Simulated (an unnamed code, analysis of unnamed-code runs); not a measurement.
# A defect in a sheet: F_Br in monolayer Nb3SBr7, part 3 of 3

We look for the structure, spin, formation energy and gap states of neutral F_Br in monolayer Nb3SBr7. Model: a cell of 44 host atoms with 1 Br taken out and 1 F put in.

unnamed code; plane-wave PAW DFT, PBEsol; supercells relaxed in a periodic cell with vacuum, the primitive cell and the final single points with the Coulomb interaction cut along the normal.

So far, gap on the k-mesh (eV): step 4 (band edges against the vacuum level) 0.827.

## (6) Energies and states on the vacuum scale (continued)

Level of this step: plane-wave PAW DFT, PBEsol, Coulomb cut-off along the normal; single point of a defect in a monolayer on the structure relaxed with PBEsol (unnamed code).

Valence electrons by atom (Löwdin), nearest atoms first, with the excess over far atoms of the same element, which can also hold differences between inequivalent host sites (the log counts sites from 0):

| atom | distance from the centre (Å) | electrons | excess |
| --- | --- | --- | --- |
| F5 | 0.63 | 7.369 | - |
| Nb3 | 2.56 | 12.495 | -0.182 |
| Nb13 | 2.56 | 12.495 | -0.182 |
| Br29 | 3.44 | 6.986 | -0.072 |
| Br39 | 3.44 | 6.986 | -0.072 |
| Br19 | 3.46 | 7.149 | 0.090 |
| Br8 | 3.46 | 7.149 | 0.090 |
| Br7 | 3.49 | 7.000 | -0.059 |

Smooth density of the highest filled band in the ca plane at fractional y = 0.500, through the centre, with atoms of F and Br within 0.45 Å of it.

Ten steps, logarithmic in the rise over the least value, from '0' (0.00 Å⁻³) to '9' (0.11 Å⁻³), each cell a mean:
```
00000000000000000000000002343210000000000000
00000000000000000000000013576520000000000000
00000000000000000000000001465420000000000000
00000000000000000000000002676310000000000000
00000000000000000000000003676420000000000000
00000000000000000001210001344310000000000000
00000000000000000011220100111100000000000000
00000000000000000001100000000000000000000000
00000000000000000000000000000001110000000000
00000000000000000000000000000001100000000000
00000000000000000000001100000000000000000000
00000000000000000000025742023310000000000000
00000000000000000000025764366531000000000000
00000000000000000000000122799731111000000000
00000000000000000000001222798534431000000000
00000000000000000000000110478865420000000000
00000000000000000001110002478754200000000000
00000000000000000001210001345431000000000000
00000000000000000001110000122100000000000000
00000000000000000000000000000000000000000000
00000000000000000000000000001210000000000000
00000000000000000000000000001210000000000000
00000000000000000000110000000000000000000000
00000000000000000000110000110000000000000000
```
Columns run along c (16.0 Å, from fractional 0.21 to 0.68 of the cell), rows up along a (14.1 Å). Atoms in or near the plane, at fractional coordinates: F at (0.47, 0.48), Br at (0.45, 0.25), Br at (0.45, 0.00), Br at (0.45, 0.75).

Smooth density of the lowest empty band in the ca plane at fractional y = 0.500, through the centre, with atoms of F and Br within 0.45 Å of it.

Ten steps, logarithmic in the rise over the least value, from '0' (0.00 × 1e-2 Å⁻³) to '9' (2.05 × 1e-2 Å⁻³), each cell a mean:
```
00000000000000012357884015787530000000000000
00000000000000011345653334898411000000000000
00000000000000001233312688664554111100000000
00000000000000001233312677553553012110000000
00000000000000011346663223776200011100000000
00000000000000011357883223675310000000000000
00000000000000001245644752344200000000000000
00000000000000000111136652010011000000000000
00000000000000000000023432112333100000000000
00000000000000000000011111123443100000000000
00000000000000000000000000123432100000000000
00000000000000000000012254034431000000000000
00000000000000000000014554245420000000000000
00000000000000000000001110365310000000000000
00000000000000000000000022254333100000000000
00000000000000000001110000104543100000000000
00000000000000000012343101210110000000000000
00000000000000000013441000111000000000000000
00000000000000000001102320011000000000000000
00000000000000000000001100000000000000000000
00000000000000000000000000000000000000000000
00000000000000000000024431000000000000000000
00000000000000000111147862133321000000000000
00000000000000001245634762466531000000000000
```
Columns run along c (16.0 Å, from fractional 0.21 to 0.68 of the cell), rows up along a (14.1 Å). Atoms in or near the plane, at fractional coordinates: F at (0.47, 0.48), Br at (0.45, 0.25), Br at (0.45, 0.00), Br at (0.45, 0.75).

Electrostatic potential energy in the ca plane at fractional y = 0.500, through the centre, with atoms of F and Br within 0.45 Å of it. With pseudopotentials it is smooth inside the atoms' cores, unlike the true potential.

Ten even steps from '0' (-43 eV) to '9' (0 eV), each cell a mean:
```
99999999999999999998300037889999999999999999
99999999999999999999875676556889999999999999
99999999999999999999999863002688899999999999
99999999999999999999998874113788899999999999
99999999999999999999854577777899999999999999
99999999999999999998300027899999999999999999
99999999999999999998300028999999999999999999
99999999999999999999864589999999999999999999
99999999999999999999999999999887899999999999
99999999999999999999999999999888899999999999
99999999999999999999999999999999999999999999
99999999999999999999997225999999999999999999
99999999999999999999995002888999999999999999
99999999999999999999999766445789999999999999
99999999999999999999999873001578899999999999
99999999999999999999998874102688899999999999
99999999999999999999732367767899999999999999
99999999999999999998200017899999999999999999
99999999999999999998400048999999999999999999
99999999999999999999876789999999999999999999
99999999999999999999999999999877899999999999
99999999999999999999999999999888899999999999
99999999999999999998743479999999999999999999
99999999999999999997200028999999999999999999
```
Columns run along c (16.0 Å, from fractional 0.21 to 0.68 of the cell; values clipped at the 3rd and 97th percentile), rows up along a (14.1 Å). Atoms in or near the plane, at fractional coordinates: F at (0.47, 0.48), Br at (0.45, 0.25), Br at (0.45, 0.00), Br at (0.45, 0.75).

Formation energy from total energies, with Br (solid Br2 (Cmce)) and F (F2 molecule) as references:

```csv
total moment (μB),formation energy (eV)
0,-2.32
```

## (7) What came out

```json
{
  "valence top of the perfect sheet below vacuum": "5.42 eV",
  "gap of the perfect sheet (PBEsol)": "0.83 eV",
  "largest displacement, common shift taken out": "0.63 Å",
  "atoms nearest to the centre": "F 0.63, Nb 2.56, Nb 2.56, Br 3.44, Br 3.44, Br 3.46, Br 3.46, Br 3.49, Br 3.49 Å",
  "formation energy, elements as references (PBEsol)": "-2.32 eV",
  "moment of the lowest state among those obtained": "0 μB",
  "levels over 0.1 eV inside the gap, on about a quarter of the atoms or fewer": "0"
}
```

Under PBEsol the neutral defect costs -2.32 eV against the perfect sheet and the elements' reference phases, so it is downhill from them, without spin polarisation, the only state obtained. At the first k-point no level inside the gap and clear of its edges is confined to about a quarter of the atoms or fewer. What this leaves open: the images lie 14.1 Å apart in the plane; semilocal functionals make the gap too small and spread bound carriers; Kohn–Sham levels are not transition levels, and excitons, strong in sheets, are left out; the binding of the gas molecule that sets a chemical potential is uncorrected; a free-standing sheet, no substrate.

Measured cost of this study's runs, whether or not they are used above (unnamed code, cutoff 420 eV):

| run | level | formula | atoms | charge | k-mesh | hardware | runs | wall time |
| --- | --- | --- | --- | --- | --- | --- | --- | --- |
| cell relaxation | PBEsol | Br | 4 | 0 | 7×7×3 | 1 thread of Arm Neoverse V2, overloaded host | 1 | 74 s |
| relaxation of atoms | PBEsol | F | 2 | 0 | 1×1×1 | 1 thread of Arm Neoverse V2, shared host | 1 | 45 s |
| cell relaxation | PBEsol | Nb3SBr7 | 11 | 0 | 6×6×1 | 8 threads of Arm Neoverse N1, shared host | 1 | 78 s |
| SCF | PBEsol | Nb3SBr7 | 44 | 0 | 1×1×1 | 8 threads of Arm Neoverse N1, shared host | 1 | 11 s |
| relaxation of atoms | PBEsol | Nb3SBr7 | 44 | 0 | 1×1×1 | 8 threads of Arm Neoverse N1, shared host | 1 | 66 s |
| SCF and bands | PBEsol | Nb3SBr7 | 11 | 0 | 2×2×1 to 4×4×1 | 8 threads of Arm Neoverse N1, shared host | 5 | 20 to 91 s each |
| relaxation of atoms | PBEsol | Nb12S4Br27F | 44 | 0 | 1×1×1 to 2×2×1 | 8 threads of Arm Neoverse N1, shared host | 3 | 92 s to 3.4 min each |
| relaxation of atoms | PBEsol, spin-polarised | Nb12S4Br27F | 44 | -1 to +1 | 1×1×1 | 8 threads of Arm Neoverse N1, shared host | 2 | 5.6 to 13 min each |
| SCF and DOS | PBEsol | Nb12S4Br27F | 44 | 0 | 1×1×1 | 8 threads of Arm Neoverse N1, shared host | 1 | 65 s |
| SCF | PBEsol, spin-polarised | Nb12S4Br27F | 44 | +1 | 1×1×1 | 8 threads of Arm Neoverse N1, shared host | 1 | 2.6 min |
| relaxation of atoms | PBEsol | Nb3SBr6F | 11 | 0 | 3×3×1 | 8 threads of Arm Neoverse N1, shared host | 2 | 14 to 22 s each |
| relaxation of atoms | PBEsol, spin-polarised | Nb3SBr6F | 11 | -1 to +1 | 3×3×1 | 8 threads of Arm Neoverse N1, shared host | 4 | 45 s to 1.7 min each |
| cell relaxation | PBEsol | S | 24 | 0 | 6×3×2 | 1 thread of Arm Neoverse V2, shared host | 1 | 11 min |
| cell relaxation | PBEsol | Nb | 1 | 0 | 16×16×16 | 1 thread of Arm Neoverse V2, overloaded host | 1 | 13 s |

[Logs are printed without paths, hosts, clocks, repeated set-up lines and the standing remarks that a program may print on its own settings, such as how far it seeks lower states.]

[Hosts, paths, dates, database ids (printed as entryN), source tags and the programs' standing remarks are cut or masked in the printed files.]

[Maps of the electrostatic potential energy from the unnamed code leave out the sawtooth potential of an applied field or a dipole correction, so their vacuum need not be flat.]
